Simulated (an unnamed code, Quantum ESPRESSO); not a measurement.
# PbO2 (model structure) sheet: optical absorption, part 4 of 4

Aim: how much light one layer of PbO2 (model structure) absorbs, and at which energies. The cell was made here by substitution or stacking, whether or not such a phase is known. The cell is first relaxed with the unnamed code.

Quantum ESPRESSO 7.5; DFT, PBE, plane waves with norm-conserving potentials (PseudoDojo), scalar-relativistic, independent-particle optical response without local fields and without the non-local commutator.

So far. Step 3 (Ground state): There is a gap, 1.25 eV on this mesh (points off the mesh can give less), so no carriers' term is needed.

## 6. Dielectric function

With the density converged, the vertical transitions are summed over the zone.

This step: DFT, PBE, plane waves with norm-conserving potentials (PseudoDojo), scalar-relativistic, independent-particle optical response without local fields and without the non-local commutator (Quantum ESPRESSO 7.5).

Contents of epsilon.in:

```
&inputpp
  prefix = 'x'
  outdir = './tmp'
  calculation = 'eps'
/
&energy_grid
  smeartype = 'gauss'
  intersmear = 0.2
  wmin = 0.0
  wmax = 15
  nw = 500
/
```

The run is started by

```
$ mpirun -n 4 epsilon.x -nk 4 -in epsilon.in
```

What it wrote:

```text
[banner, memory and clock lines left out]

     Broadcasting variables...

     IMPORTANT: XC functional enforced from input :
     Exchange-correlation= PBE
                           (   1   4   3   4   0   0   0)
     Any further DFT definition will be discarded

     G-vector sticks info

     Fermi energy [eV] is: -4.33085
     The system is a dielectric...
     metallic system: redefining wmin =     0.000000

     Performing eps calculation...

     xx,yy,zz plasmon frequences [eV] are:     7.045165879    7.045165879    6.362458914
```

Numbers from this step:

```
static polarisability along x : 2.415 Å
strongest absorbance peak     : 6.908 eV
peak absorbance               : 16.42 %
```

Some rows of epsi_x.dat:

```text
# energy grid [eV]     epsi_x  epsi_y  epsi_z
#
    0.120240481    0.002972217    0.002972217    0.004454204
    0.841683367    0.025359467    0.025359467    0.043110788
    1.563126253    0.123954976    0.123954976    0.428461435
    2.284569138    0.987671265    0.987671265    1.786651583
    3.006012024    2.078576843    2.078576843    1.934337912
    3.727454910    1.378930437    1.378930437    0.426472136
    4.448897796    1.297448005    1.297448005    0.662554657
    5.170340681    1.139918435    1.139918435    0.377777470
    5.891783567    2.153648790    2.153648790    0.318252380
    6.613226453    2.109892804    2.109892804    1.002300372
    7.334669339    1.472624405    1.472624405    0.723419005
    8.056112224    0.569567774    0.569567774    0.975590267
    8.777555110    0.484858576    0.484858576    0.698741745
    9.498997996    0.310321625    0.310321625    0.317253049
   10.220440882    0.372722371    0.372722371    0.451021328
   10.941883768    0.437575543    0.437575543    0.602350106
   11.663326653    0.427953677    0.427953677    0.602625840
   12.384769539    0.327991876    0.327991876    0.274037362
   13.106212425    0.282052048    0.282052048    0.291685828
   13.827655311    0.307021270    0.307021270    0.375340871
   14.549098196    0.297628018    0.297628018    0.410411457
```

The absorbance of the free sheet, E ∥ x or y has structure finer than the step of the table below, so its rows give means over 0.25 eV, whole bins alone (the curve runs from 0 to 15 eV). Peaks (eV: height): 3.397: 6.20, 5.621: 10.8, 6.914: 16.4, 11.273: 5.40.

Values under the direct gap are tails of Lorentzian lines. Table of absorbance of the free sheet, E ∥ x or y by photon energy; means over each step:

| photon energy (eV) | absorbance of the free sheet, E ∥ x or y (%) |
| --- | --- |
| 0.25 | 0.00157 |
| 0.50 | 0.00619 |
| 0.75 | 0.0151 |
| 1.00 | 0.0309 |
| 1.25 | 0.0611 |
| 1.50 | 0.144 |
| 1.75 | 0.433 |
| 2.00 | 0.867 |
| 2.25 | 1.87 |
| 2.50 | 4.29 |
| 2.75 | 4.66 |
| 3.00 | 5.48 |
| 3.25 | 5.12 |
| 3.50 | 5.07 |
| 3.75 | 4.62 |
| 4.00 | 4.64 |
| 4.25 | 5.30 |
| 4.50 | 4.76 |
| 4.75 | 4.91 |
| 5.00 | 4.59 |
| 5.25 | 6.05 |
| 5.50 | 8.00 |
| 5.75 | 10.5 |
| 6.00 | 9.39 |
| 6.25 | 8.93 |
| 6.50 | 10.5 |
| 6.75 | 14.5 |
| 7.00 | 13.9 |
| 7.25 | 9.62 |
| 7.50 | 5.50 |
| 7.75 | 5.16 |
| 8.00 | 3.85 |
| 8.25 | 4.71 |
| 8.50 | 3.55 |
| 8.75 | 3.65 |
| 9.00 | 3.49 |
| 9.25 | 2.85 |
| 9.50 | 2.71 |
| 9.75 | 2.98 |
| 10.00 | 3.40 |
| 10.25 | 3.58 |
| 10.50 | 3.64 |
| 10.75 | 3.59 |
| 11.00 | 4.36 |
| 11.25 | 5.23 |
| 11.50 | 4.94 |
| 11.75 | 4.04 |
| 12.00 | 4.08 |
| 12.25 | 3.68 |
| 12.50 | 3.17 |
| 12.75 | 3.06 |
| 13.00 | 3.17 |
| 13.25 | 3.46 |
| 13.50 | 3.41 |
| 13.75 | 3.68 |
| 14.00 | 3.92 |
| 14.25 | 4.07 |
| 14.50 | 3.82 |
| 14.75 | 3.91 |

The Im polarisability per area, E ∥ x or y has structure finer than the step of the table below, so its rows give means over 0.5 eV, whole bins alone (the curve runs from 0 to 15 eV). Peaks (eV: height): 2.56: 3.66, 2.89: 3.60, 3.37: 3.08, 3.82: 2.30, 5.62: 3.41, 6.88: 4.51.

Values under the direct gap are tails of Lorentzian lines. Table of Im polarisability per area, E ∥ x or y by photon energy; means over each step:

| photon energy (eV) | Im polarisability per area, E ∥ x or y (Å) |
| --- | --- |
| 0.5 | 0.0192 |
| 1.0 | 0.0494 |
| 1.5 | 0.176 |
| 2.0 | 0.738 |
| 2.5 | 2.42 |
| 3.0 | 2.86 |
| 3.5 | 2.39 |
| 4.0 | 2.03 |
| 4.5 | 1.78 |
| 5.0 | 1.65 |
| 5.5 | 2.58 |
| 6.0 | 2.81 |
| 6.5 | 2.92 |
| 7.0 | 3.52 |
| 7.5 | 1.50 |
| 8.0 | 0.848 |
| 8.5 | 0.750 |
| 9.0 | 0.620 |
| 9.5 | 0.472 |
| 10.0 | 0.541 |
| 10.5 | 0.564 |
| 11.0 | 0.654 |
| 11.5 | 0.699 |
| 12.0 | 0.540 |
| 12.5 | 0.417 |
| 13.0 | 0.405 |
| 13.5 | 0.420 |
| 14.0 | 0.456 |
| 14.5 | 0.444 |

Table of Re polarisability per area, E ∥ x or y by photon energy:

| photon energy (eV) | Re polarisability per area, E ∥ x or y (Å) |
| --- | --- |
| 0.0 | 2.41 |
| 0.5 | 2.46 |
| 1.0 | 2.62 |
| 1.5 | 3.01 |
| 2.0 | 3.47 |
| 2.5 | 4.27 |
| 3.0 | 1.46 |
| 3.5 | 0.521 |
| 4.0 | 1.30 |
| 4.5 | 0.778 |
| 5.0 | 1.04 |
| 5.5 | 2.18 |
| 6.0 | 0.240 |
| 6.5 | 0.685 |
| 7.0 | -2.29 |
| 7.5 | -1.77 |
| 8.0 | -1.02 |
| 8.5 | -0.940 |
| 9.0 | -0.763 |
| 9.5 | -0.471 |
| 10.0 | -0.361 |
| 10.5 | -0.332 |
| 11.0 | -0.201 |
| 11.5 | -0.463 |
| 12.0 | -0.420 |
| 12.5 | -0.443 |
| 13.0 | -0.298 |
| 13.5 | -0.264 |
| 14.0 | -0.289 |
| 14.5 | -0.310 |
| 15.0 | -0.362 |

## 7. Results

* static polarisability along x: 2.41 Å
* strongest absorbance peak: 6.91 eV
* peak absorbance: 16.4 %

What this shows: At this level (PBE, independent particles) the PbO2 sheet has a static in-plane polarisability of 2.41 Å and absorbs 1.9 % of green light at normal incidence. In the base run the highest peak of the absorbance is 16.4 % of normally incident light, at 6.91 eV (E ∥ x, up to 15 eV). Excitons and phonon-assisted transitions are missing, and so are local fields; PBE gaps are as a rule too small, which pulls the onset down and the polarisability up, while the missing spin-orbit coupling works the other way with such heavy atoms. Spin-orbit coupling is left out although heavy atoms are present. epsilon.x leaves out the commutator of the non-local potential, so its intensities are off, as a rule too high. The sum runs over mesh points, so small or evenly spaced maxima can still be ripples of the mesh. In the base run the cell is 18.0 Å high, and the in-plane polarisability is (ε − 1) times that height over 4π; a run in another cell uses its own height. The mesh misses the corner K of the hexagonal zone, so gaps read from it can be too wide where band edges lie there.

[Machine, clock, banner and «Message from routine» lines are left out of the logs.]

[Logs are printed without paths, hosts, clocks, repeated set-up lines and the standing remarks that a program may print on its own settings, such as how far it seeks lower states.]

[Hosts, paths, dates, database ids (printed as entryN), source tags and the programs' standing remarks are cut or masked in the printed files.]
